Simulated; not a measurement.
## H_i (8-fold void) (0) in a 80-atom cell of Al2O3 (R-3c)

Aim: the structure, spin and electronic states of H_i (8-fold void) in Al2O3 (R-3c) with charge 0. The model is a cell of 80 host atoms with 1 H put in.

Program: an electronic-structure code. Level of theory: plane-wave PAW DFT, PBEsol; relaxation and single points of a defect supercell. Results are calculated unless marked as measured.

**1. Starting point**

The cell holds 81 atoms: 32 Al, 48 O and 1 H. Its edges and angles: a = 10.280 Å, b = 10.280 Å, c = 10.280 Å, α = 55.3°, β = 55.3°, γ = 55.3°. It derives from Al2O3 (space group R-3c). Nearest the centre at fractional (0.495, 0.496, 0.009): H81 at 0.00 Å, Al63 at 1.93 Å, Al12 at 1.93 Å, O47 at 1.93 Å, O10 at 1.93 Å, O59 at 1.98 Å, O28 at 1.99 Å, O75 at 2.04 Å.

The host's dielectric constants go in as inputs: (3.30, 3.30, 3.26) for the electrons alone, (9.72, 9.72, 11.81) with the ions, computed on the host (DFPT, PBEsol).

The cell's shortest repeat is 9.5 Å.

Spin is on, and the cell's moment is fixed at 1 μB.

**2. Geometry, PBEsol**

Each atom starts 0.08 Å or so off its site in a random direction. Forces are taken at one point at (¼, ¼, ¼). The electron count is odd, so at least one spin is unpaired; this run locks the moment at 1 μB.

q0_M1.relax/input.yaml

```yaml
crystal:
  lattice:
    - [4.77386743, 2.75619364, 8.67653806]
    - [-4.77386743, 2.75619364, 8.67653806]
    - [0.0, -5.51238729, 8.67653806]
  atoms:
    - { symbol: Al, position: [0.32396044, 0.32396044, 0.32396044] }
    - { symbol: Al, position: [0.42603956, 0.42603956, 0.42603956] }
    - { symbol: Al, position: [0.07396044, 0.07396044, 0.07396044] }
    - { symbol: Al, position: [0.17603956, 0.17603956, 0.17603956] }
    - { symbol: O, position: [0.22207012, 0.02792988, 0.375] }
    - { symbol: O, position: [0.47207012, 0.125, 0.27792988] }
    - { symbol: O, position: [0.02792988, 0.375, 0.22207012] }
    - { symbol: O, position: [0.375, 0.22207012, 0.02792988] }
    - { symbol: O, position: [0.125, 0.27792988, 0.47207012] }
    - { symbol: O, position: [0.27792988, 0.47207012, 0.125] }
    - { symbol: Al, position: [0.32396044, 0.32396044, 0.82396044] }
    - { symbol: Al, position: [0.42603956, 0.42603956, 0.92603956] }
    - { symbol: Al, position: [0.07396044, 0.07396044, 0.57396044] }
    - { symbol: Al, position: [0.17603956, 0.17603956, 0.67603956] }
    - { symbol: O, position: [0.22207012, 0.02792988, 0.875] }
    - { symbol: O, position: [0.47207012, 0.125, 0.77792988] }
    - { symbol: O, position: [0.02792988, 0.375, 0.72207012] }
    - { symbol: O, position: [0.375, 0.22207012, 0.52792988] }
    - { symbol: O, position: [0.125, 0.27792988, 0.97207012] }
    - { symbol: O, position: [0.27792988, 0.47207012, 0.625] }
    - { symbol: Al, position: [0.32396044, 0.82396044, 0.32396044] }
    - { symbol: Al, position: [0.42603956, 0.92603956, 0.42603956] }
    - { symbol: Al, position: [0.07396044, 0.57396044, 0.07396044] }
    - { symbol: Al, position: [0.17603956, 0.67603956, 0.17603956] }
    - { symbol: O, position: [0.22207012, 0.52792988, 0.375] }
    - { symbol: O, position: [0.47207012, 0.625, 0.27792988] }
    - { symbol: O, position: [0.02792988, 0.875, 0.22207012] }
    - { symbol: O, position: [0.375, 0.72207012, 0.02792988] }
    - { symbol: O, position: [0.125, 0.77792988, 0.47207012] }
    - { symbol: O, position: [0.27792988, 0.97207012, 0.125] }
    - { symbol: Al, position: [0.32396044, 0.82396044, 0.82396044] }
    - { symbol: Al, position: [0.42603956, 0.92603956, 0.92603956] }
    - { symbol: Al, position: [0.07396044, 0.57396044, 0.57396044] }
    - { symbol: Al, position: [0.17603956, 0.67603956, 0.67603956] }
    - { symbol: O, position: [0.22207012, 0.52792988, 0.875] }
    - { symbol: O, position: [0.47207012, 0.625, 0.77792988] }
    - { symbol: O, position: [0.02792988, 0.875, 0.72207012] }
    - { symbol: O, position: [0.375, 0.72207012, 0.52792988] }
    - { symbol: O, position: [0.125, 0.77792988, 0.97207012] }
    - { symbol: O, position: [0.27792988, 0.97207012, 0.625] }
    - { symbol: Al, position: [0.82396044, 0.32396044, 0.32396044] }
    - { symbol: Al, position: [0.92603956, 0.42603956, 0.42603956] }
    - { symbol: Al, position: [0.57396044, 0.07396044, 0.07396044] }
    - { symbol: Al, position: [0.67603956, 0.17603956, 0.17603956] }
    - { symbol: O, position: [0.72207012, 0.02792988, 0.375] }
    - { symbol: O, position: [0.97207012, 0.125, 0.27792988] }
    - { symbol: O, position: [0.52792988, 0.375, 0.22207012] }
    - { symbol: O, position: [0.875, 0.22207012, 0.02792988] }
    - { symbol: O, position: [0.625, 0.27792988, 0.47207012] }
    - { symbol: O, position: [0.77792988, 0.47207012, 0.125] }
    - { symbol: Al, position: [0.82396044, 0.32396044, 0.82396044] }
    - { symbol: Al, position: [0.92603956, 0.42603956, 0.92603956] }
    - { symbol: Al, position: [0.57396044, 0.07396044, 0.57396044] }
    - { symbol: Al, position: [0.67603956, 0.17603956, 0.67603956] }
    - { symbol: O, position: [0.72207012, 0.02792988, 0.875] }
    - { symbol: O, position: [0.97207012, 0.125, 0.77792988] }
    - { symbol: O, position: [0.52792988, 0.375, 0.72207012] }
    - { symbol: O, position: [0.875, 0.22207012, 0.52792988] }
    - { symbol: O, position: [0.625, 0.27792988, 0.97207012] }
    - { symbol: O, position: [0.77792988, 0.47207012, 0.625] }
    - { symbol: Al, position: [0.82396044, 0.82396044, 0.32396044] }
    - { symbol: Al, position: [0.92603956, 0.92603956, 0.42603956] }
    - { symbol: Al, position: [0.57396044, 0.57396044, 0.07396044] }
    - { symbol: Al, position: [0.67603956, 0.67603956, 0.17603956] }
    - { symbol: O, position: [0.72207012, 0.52792988, 0.375] }
    - { symbol: O, position: [0.97207012, 0.625, 0.27792988] }
    - { symbol: O, position: [0.52792988, 0.875, 0.22207012] }
    - { symbol: O, position: [0.875, 0.72207012, 0.02792988] }
    - { symbol: O, position: [0.625, 0.77792988, 0.47207012] }
    - { symbol: O, position: [0.77792988, 0.97207012, 0.125] }
    - { symbol: Al, position: [0.82396044, 0.82396044, 0.82396044] }
    - { symbol: Al, position: [0.92603956, 0.92603956, 0.92603956] }
    - { symbol: Al, position: [0.57396044, 0.57396044, 0.57396044] }
    - { symbol: Al, position: [0.67603956, 0.67603956, 0.67603956] }
    - { symbol: O, position: [0.72207012, 0.52792988, 0.875] }
    - { symbol: O, position: [0.97207012, 0.625, 0.77792988] }
    - { symbol: O, position: [0.52792988, 0.875, 0.72207012] }
    - { symbol: O, position: [0.875, 0.72207012, 0.52792988] }
    - { symbol: O, position: [0.625, 0.77792988, 0.97207012] }
    - { symbol: O, position: [0.77792988, 0.97207012, 0.625] }
    - { symbol: H, position: [0.494839, 0.495925, 0.009237] }
  host:
    repeats: [2, 2, 2]
    atoms:
      - { symbol: Al, position: [0.64792089, 0.64792089, 0.64792089] }
      - { symbol: Al, position: [0.85207911, 0.85207911, 0.85207911] }
      # ... 8 more atoms of the perfect host
basis:
  ecutwfc: 420
  xc_grid: 2
hamiltonian:
  xc: pbesol
kpoints:
  mp_grid: { grid: [1, 1, 1], shift: [0.25, 0.25, 0.25] }
magnetization:
  spin_polarized: true
  initial_magnetization: 1
  spin_locking: { lock_magnetization: hard }
scf:
  occupations: { method: fixed }
  max_iter: 60
output:
  forces: true
  charged_corrections:
    epsilon: [3.3, 3.3, 3.26]
    static_epsilon: [9.72, 9.72, 11.81]
    defect_position: [0.494839, 0.495925, 0.009237]
relax:
  f_tol: 0.01
  max_steps: 80
  random_displacement: { amplitude: 0.08, seed: 4058 }
checkpoint:
  write: "../q0_M1.relax.run"
  compress: false
  write_wavefunctions: true
  write_every: 100000
```

Started as:

```
> dft run input.yaml --threads 2 --pin off --max-ram 3768MiB --backend cpu --events-out ev --progress --plain --runs-dir out
```

Numbers of over 12 decimals in the logs are rounded to 6 here.

Output:

```text
[... repeated set-up lines and file paths are left out, and long positions are rounded to six places ...]
Engine: dft, aarch64-unknown-linux-gnu
Pseudopotentials: kind: paw
Pseudopotential: Al, paw, valence charge 3, recommended cutoff 420 eV (normal), Al.paw
Pseudopotential: O, paw, valence charge 6, recommended cutoff 420 eV (normal), O.paw
Pseudopotential: H, paw, valence charge 1, recommended cutoff 420 eV (normal), H.paw
Functional definition: PBEsol
  exchange = pbesol_x
  correlation = pbesol_c
Crystal: 81 atoms, lattice volume = 684.980 Å³
Basis set: ecut = 420 eV, 13367 PW (Γ), exchange–correlation on 144×144×144 points (8 copies of the dense FFT grid, shifted against one another)
Bands: 274, of which v1, the nominal top of the filled ones, is band 193 counted from 1 (192 counted from 0)
Symmetry: 1 space group operations
k-points: 1
Non-local potential: Al, projectors of the file, l = 0: 2, l = 1: 2, l = 2: 1
Non-local potential: O, projectors of the file, l = 0: 2, l = 1: 2, l = 2: 1
Non-local potential: H, projectors of the file, l = 0: 2, l = 1: 1
PAW form: soft (Blöchl's): semilocal exchange-correlation on the pseudo side does not see the compensation charge
PAW frozen core: Al, regenerated for the run's functional, and the local potential with it (the file was generated under x = pbe(κ = 0.804, μ = 0.219515), c = pbe(β = 0.066725))
PAW frozen core: O, regenerated for the run's functional, and the local potential with it (the file was generated under x = pbe(κ = 0.804, μ = 0.219515), c = pbe(β = 0.066725))
PAW one-centre angular grid: Al, 110 points (default); XC on 64 Gauss nodes
PAW one-centre angular grid: O, 110 points (default); XC on 64 Gauss nodes
PAW one-centre angular grid: H, 110 points (default); XC on 64 Gauss nodes
Initial density: superposition of atomic densities (chi_scale 0.1, normalization cell, long waves kept (reshape's long-wave potential 0.11 eV rms))
Starting moments: Σ|m| = 1 μB on 81 of 81 sites
Initial wavefunctions: pseudopotential atomic-orbital guess
Functional: x = pbesol(κ = 0.804, μ = 0.123457), c = pbesol(β = 0.046)
SCF iter   1: F=—  HF=-43865.024870 eV  |F-HF|=—  |Δ(HF+E_count)|=         —  Δρ=5.92e-2 (↑5.92e-2 ↓5.89e-2)  dr2=9.19e1  dr2_m=3.77e-1  M=1.000 μB ∫|m|=1.023 μB  β_m=0.30  ethr=3.10e-3  ⟨swp⟩=5.0  Hψ=1653  notcnv=0  defer=158
preconditioner: auto → Resta (q_TF=auto, 2.478 Å⁻¹)  ε∞=3.3  [insulator: Δε(μ)=3.291 eV  Ē_g=18.286 eV  n_scr=174 (ndim 8)  ℏωp=27.8 eV  f_vac=0.000  ε∞_Penn≈3.3]
spin=Collinear: Resta preconditioning applied to the charge; magnetization (m = ρ↑ − ρ↓) channel mixes plain (no charge-response kernel on spin).
SCF iter   2: F=—  HF=-43844.070043 eV  |F-HF|=—  |Δ(HF+E_count)|=    2.10e1  Δρ=2.96e-2 (↑2.96e-2 ↓2.90e-2)  dr2=2.28e1  dr2_m=1.96e-1  M=1.000 μB ∫|m|=1.022 μB  β_m=0.43  ethr=3.10e-3  ⟨swp⟩=2.0  Hψ=934  notcnv=0  defer=158
SCF iter   3: F=—  HF=-43838.034956 eV  |F-HF|=—  |Δ(HF+E_count)|=    6.04e0  Δρ=1.31e-2 (↑1.31e-2 ↓1.28e-2)  dr2=2.20e0  dr2_m=3.76e-2  M=1.000 μB ∫|m|=1.032 μB  β_m=0.69  ethr=3.10e-3  ⟨swp⟩=2.5  Hψ=780  notcnv=0  defer=159
SCF iter   4: F=—  HF=-43837.666921 eV  |F-HF|=—  |Δ(HF+E_count)|=   3.68e-1  Δρ=1.04e-3 (↑1.01e-3 ↓1.04e-3)  dr2=1.94e-2  dr2_m=1.30e-4  M=1.000 μB ∫|m|=1.049 μB  β_m=0.76  ethr=5.71e-4  ⟨swp⟩=2.5  Hψ=569  notcnv=0  defer=159
SCF iter   5: F=—  HF=-43837.669871 eV  |F-HF|=—  |Δ(HF+E_count)|=   2.95e-3  Δρ=5.23e-4 (↑5.23e-4 ↓5.19e-4)  dr2=5.19e-3  dr2_m=1.03e-5  M=1.000 μB ∫|m|=1.049 μB  β_m=0.71  ethr=5.05e-6  ⟨swp⟩=3.0  Hψ=786  notcnv=0  defer=159
SCF iter   6: F=—  HF=-43837.669661 eV  |F-HF|=—  |Δ(HF+E_count)|=   2.10e-4  Δρ=1.78e-4 (↑1.78e-4 ↓1.78e-4)  dr2=6.36e-4  dr2_m=2.25e-6  M=1.000 μB ∫|m|=1.049 μB  β_m=0.76  ethr=1.35e-6  ⟨swp⟩=2.0  Hψ=759  notcnv=0  defer=159
SCF iter   7: F=—  HF=-43837.670368 eV  |F-HF|=—  |Δ(HF+E_count)|=   7.07e-4  Δρ=4.24e-5 (↑4.24e-5 ↓4.23e-5)  dr2=5.00e-5  dr2_m=7.78e-8  M=1.000 μB ∫|m|=1.048 μB  β_m=0.88  ethr=1.65e-7  ⟨swp⟩=2.0  Hψ=843  notcnv=0  defer=159
SCF iter   8: F=—  HF=-43837.670404 eV  |F-HF|=—  |Δ(HF+E_count)|=   3.61e-5  Δρ=3.16e-5 (↑3.15e-5 ↓3.16e-5)  dr2=1.99e-5  dr2_m=2.25e-9  M=1.000 μB ∫|m|=1.048 μB  β_m=0.72  ethr=1.30e-8  ⟨swp⟩=2.0  Hψ=779  notcnv=0  defer=159
SCF iter   9: F=-43837.670400 eV  HF=-43837.670400 eV  |F-HF|=1.24e-7  |Δ(HF+E_count)|=   3.84e-6  Δρ=4.52e-6 (↑4.52e-6 ↓4.47e-6)  dr2=4.03e-7  dr2_m=1.66e-9  M=1.000 μB ∫|m|=1.048 μB  ethr=6.49e-10  ⟨swp⟩=2.0  Hψ=1717  notcnv=0
SCF 1 converged in 9 iterations: F = -43837.670400 eV  dr2 = 4.03e-7
  greatest PAW one-centre occupation: 0.864 electrons in one spin orbital (limit 2), on the O atom at site 9 (counted from 0), in its partial waves of l = 0
relax step   1: F+E_penalty+E_count = -43837.67040043 eV  Δ(F+E_penalty+E_count) = +0.000e0 eV  max|allowed force component| = 2.554e0 eV/Å  Δτ_max = 0.0000 Å  (9 SCF iters, dr2 threshold 2.50e-6 eV, accepted)
[... the SCF cycles and remarks between the steps are left out from here to the last step ...]
relax step   2: F+E_penalty+E_count = -43840.74915025 eV  Δ(F+E_penalty+E_count) = -3.079e0 eV  max|allowed force component| = 1.469e0 eV/Å  Δτ_max = 0.0675 Å  (6 SCF iters, dr2 threshold 1.00e-4 eV, accepted)
relax step   3: F+E_penalty+E_count = -43842.68009124 eV  Δ(F+E_penalty+E_count) = -1.931e0 eV  max|allowed force component| = 2.087e-1 eV/Å  Δτ_max = 0.0826 Å  (6 SCF iters, dr2 threshold 1.00e-4 eV, accepted)
relax step   4: F+E_penalty+E_count = -43842.69652297 eV  Δ(F+E_penalty+E_count) = -1.643e-2 eV  max|allowed force component| = 8.231e-2 eV/Å  Δτ_max = 0.0143 Å  (5 SCF iters, dr2 threshold 2.72e-6 eV, accepted)
relax step   5: F+E_penalty+E_count = -43842.69931635 eV  Δ(F+E_penalty+E_count) = -2.793e-3 eV  max|allowed force component| = 4.897e-3 eV/Å  Δτ_max = 0.0095 Å  (5 SCF iters, dr2 threshold 4.23e-7 eV, accepted)
iter 1 solved again at ethr=3.41e-11 eV; its pass at ethr=3.10e-3 eV (dr2=1.31e-7 eV) is discarded
SCF iter   1: F=—  HF=-43842.699316 eV  |F-HF|=—  |Δ(HF+E_count)|=         —  Δρ=2.53e-6 (↑2.40e-6 ↓2.53e-6)  dr2=1.31e-7  dr2_m=5.44e-10  M=1.000 μB ∫|m|=1.058 μB  β_m=0.30  ethr=3.41e-11  ⟨swp⟩=1.0  Hψ=1246  notcnv=0  defer=155
SCF iter   2: F=-43842.699316 eV  HF=-43842.699316 eV  |F-HF|=9.39e-9  |Δ(HF+E_count)|=   1.99e-8  Δρ=1.23e-6 (↑1.18e-6 ↓1.23e-6)  dr2=3.68e-8  dr2_m=3.03e-10  M=1.000 μB ∫|m|=1.058 μB  ethr=2.60e-11  ⟨swp⟩=1.0  Hψ=1300  notcnv=0
SCF 6 converged in 2 iterations: F = -43842.699316 eV  dr2 = 3.68e-8
relax step   6: F+E_penalty+E_count = -43842.69931640 eV  Δ(F+E_penalty+E_count) = -5.245e-8 eV  max|allowed force component| = 4.895e-3 eV/Å  Δτ_max = 0.0000 Å  (2 SCF iters, accepted)
NSCF: frozen V_eff on 1 k-points
the band table was solved once a step of the walk had ended and its energy, with any forces and stress, was formed, with the checks that follow a solve (2856 applications of the Hamiltonian). They found nothing against the state; [...]
SCF converged after 2 iterations
Magnetization: 1.0000 μB (193.0000 up, 192.0000 down)
Absolute magnetization: 1.0588 μB (∫|ρ↑−ρ↓|, with the PAW one-centre terms)
Spin contamination: 0.0017 ħ² per cell (⟨S²⟩ above its minimum at these occupations)
Per-site moments (μB) at R_I (Å): [(-0.000141618, 0.766174), (0.000800249, 0.765503), (-2.6610989102635924e-5, 0.767421), [... 78 left out ...]
Free energy (F): -43842.699316 eV
Harris-Foulkes:  -43842.699316 eV  (|F-HF|=9.39e-9)
Internal energy: -43842.699316 eV  (E = F + TS)
E sigma→0 (E₀):  -43842.699316 eV
Fermi energy:    10.201268 (↑ 10.201268, ↓ 7.528322) eV
--- Per-component energies (eV) ---
  E_band       = 481.934339
  E_kinetic    = 9444.616856
  E_local      = -15793.306217  (includes V_loc(G=0)·N_el)
  E_nonlocal   = 2613.823533
  E_hartree    = 5818.210045
  E_xc         = -4856.741776
  E_vxc        = -5554.058590  (∫ρ·V_xc dr)
  E_paw        = -21895.329277  (= ΣΔE_a)
  E_vpaw       = -1865.682095  (= ΣTr[D̂ρ^β])
  E_aug_tail   = 0.120181  (compensation charges beyond the density's cutoff)
  E_ewald      = -19176.398930
  E_core_change = 2.306268  (= ΣΔE_core)
  E_smearing   = -0.000000  (= −TS)
  E_closure    = 0.000000  (closes the sum)
  Σ components = -43842.699316   (vs F -43842.699316, Δ=0.00e0)
--- Forces (eV/Å), atoms counted from 1 ---
  atom   1  Al     0.00024508     0.00006882    -0.00043909
  atom   2  Al    -0.00013952     0.00155157    -0.00297479
  [... 7 atoms left out ...]
  atom  10  O     -0.00163876     0.00260164    -0.00240219
  [... 1 atom left out ...]
  atom  12  Al     0.00076480    -0.00033470     0.00343684
  [... 15 atoms left out ...]
  atom  28  O      0.00249795     0.00155784     0.00134057
  [... 7 atoms left out ...]
  atom  36  O      0.00123670    -0.00080230    -0.00172712
  [... 10 atoms left out ...]
  atom  47  O     -0.00262265     0.00008399     0.00434678
  [... 11 atoms left out ...]
  atom  59  O      0.00161549     0.00033903    -0.00163079
  [... 3 atoms left out ...]
  atom  63  Al     0.00037583     0.00033118    -0.00381630
  [... 11 atoms left out ...]
  atom  75  O     -0.00051670    -0.00010881     0.00126888
  [... 5 atoms left out ...]
  atom  81  H      0.00191228     0.00108713     0.00018727
  max |Σ_I F_I| component: 6.32e-6 eV/Å
--- Band table (eV) ---
  k-point 0 ↑: bands = ["-11.5094", "-10.9865", "-10.5215", "-10.5214", [... 266 left out ...] "20.6291", "20.6292", "20.7174", "20.7175"]
  k-point 0 ↓: bands = ["-11.4972", "-10.9747", "-10.5092", "-10.5091", [... 266 left out ...] "20.6365", "20.6566", "20.7244", "20.7244"]
--- Relaxed structure (6 steps of the walk, 6 accepted, 0 SCFs on fresh bases) ---
  F+E_penalty+E_count = -43842.69931640 eV   max|allowed force component| = 4.895e-3 eV/Å
  atoms:
    - { symbol: Al, position: [0.324654, 0.322217, 0.326134] }
    - { symbol: Al, position: [0.427393, 0.424925, 0.427436] }
    [... 7 atoms left out ...]
    - { symbol: O, position: [0.273701, 0.469280, 0.129593] }
    [... 1 atom left out ...]
    - { symbol: Al, position: [0.427188, 0.425400, 0.926452] }
    [... 15 atoms left out ...]
    - { symbol: O, position: [0.371833, 0.726705, 0.030355] }
    [... 7 atoms left out ...]
    - { symbol: O, position: [0.471088, 0.628529, 0.772960] }
    [... 10 atoms left out ...]
    - { symbol: O, position: [0.531103, 0.370050, 0.227716] }
    [... 11 atoms left out ...]
    - { symbol: O, position: [0.630304, 0.271942, 0.970360] }
    [... 3 atoms left out ...]
    - { symbol: Al, position: [0.574984, 0.573194, 0.074244] }
    [... 11 atoms left out ...]
    - { symbol: O, position: [0.728460, 0.529279, 0.871138] }
    [... 5 atoms left out ...]
    - { symbol: H, position: [0.500916, 0.499395, 0.000422] }
```

Run time: 2.5 min. Hardware: 2 threads of Arm Neoverse V2, shared host; peak memory 2.3 GiB.

Step by step:

| step | energy less that of the first step (eV) | largest force component (eV/Å) |
| --- | --- | --- |
| 1 | 0.0000 | 2.5542 |
| 2 | -3.0788 | 1.4690 |
| 3 | -5.0097 | 0.2087 |
| 4 | -5.0261 | 0.0823 |
| 5 | -5.0289 | 0.0049 |
| 6 | -5.0289 | 0.0049 |

The atoms that moved most (Å, from the sites as typed, ahead of the random displacement, the mean shift of all atoms taken out):

| atom | dx | dy | dz | length |
| --- | --- | --- | --- | --- |
| H81 | 0.004 | 0.075 | 0.000 | 0.075 |
| O10 | -0.015 | -0.045 | -0.027 | 0.055 |
| O47 | 0.030 | -0.036 | 0.027 | 0.054 |
| O28 | -0.046 | -0.009 | 0.027 | 0.054 |
| O59 | 0.045 | 0.007 | -0.027 | 0.053 |
| O36 | -0.030 | 0.034 | -0.027 | 0.053 |
| O75 | 0.015 | 0.043 | 0.027 | 0.053 |
| Al1 | 0.003 | -0.015 | 0.003 | 0.016 |

The largest force component ends at 0.0049 eV/Å, within the tolerance of 0.01 eV/Å. The energy fell by 5.03 eV, counted from the randomly displaced start.

Neighbours of H81 at the end:

| atom | distance (Å) |
| --- | --- |
| Al63 | 1.923 |
| Al12 | 1.924 |
| O10 | 2.035 |
| O28 | 2.035 |
| O47 | 2.036 |
| O36 | 2.036 |
| O59 | 2.037 |
| O75 | 2.037 |

[end of part 1 of 2]

[Logs are printed without paths, hosts, clocks, repeated set-up lines and the standing remarks that a program may print on its own settings, such as how far it seeks lower states.]

[Hosts, paths, dates, database ids (printed as entryN), source tags and the programs' standing remarks are cut or masked in the printed files.]

[A defect's name tells the site on which it was built; relaxed atoms can leave that site.]

[For some hosts the program warned that the k-mesh of the response run may be too coarse for force constants and the static dielectric constant; such warnings are not shown here.]
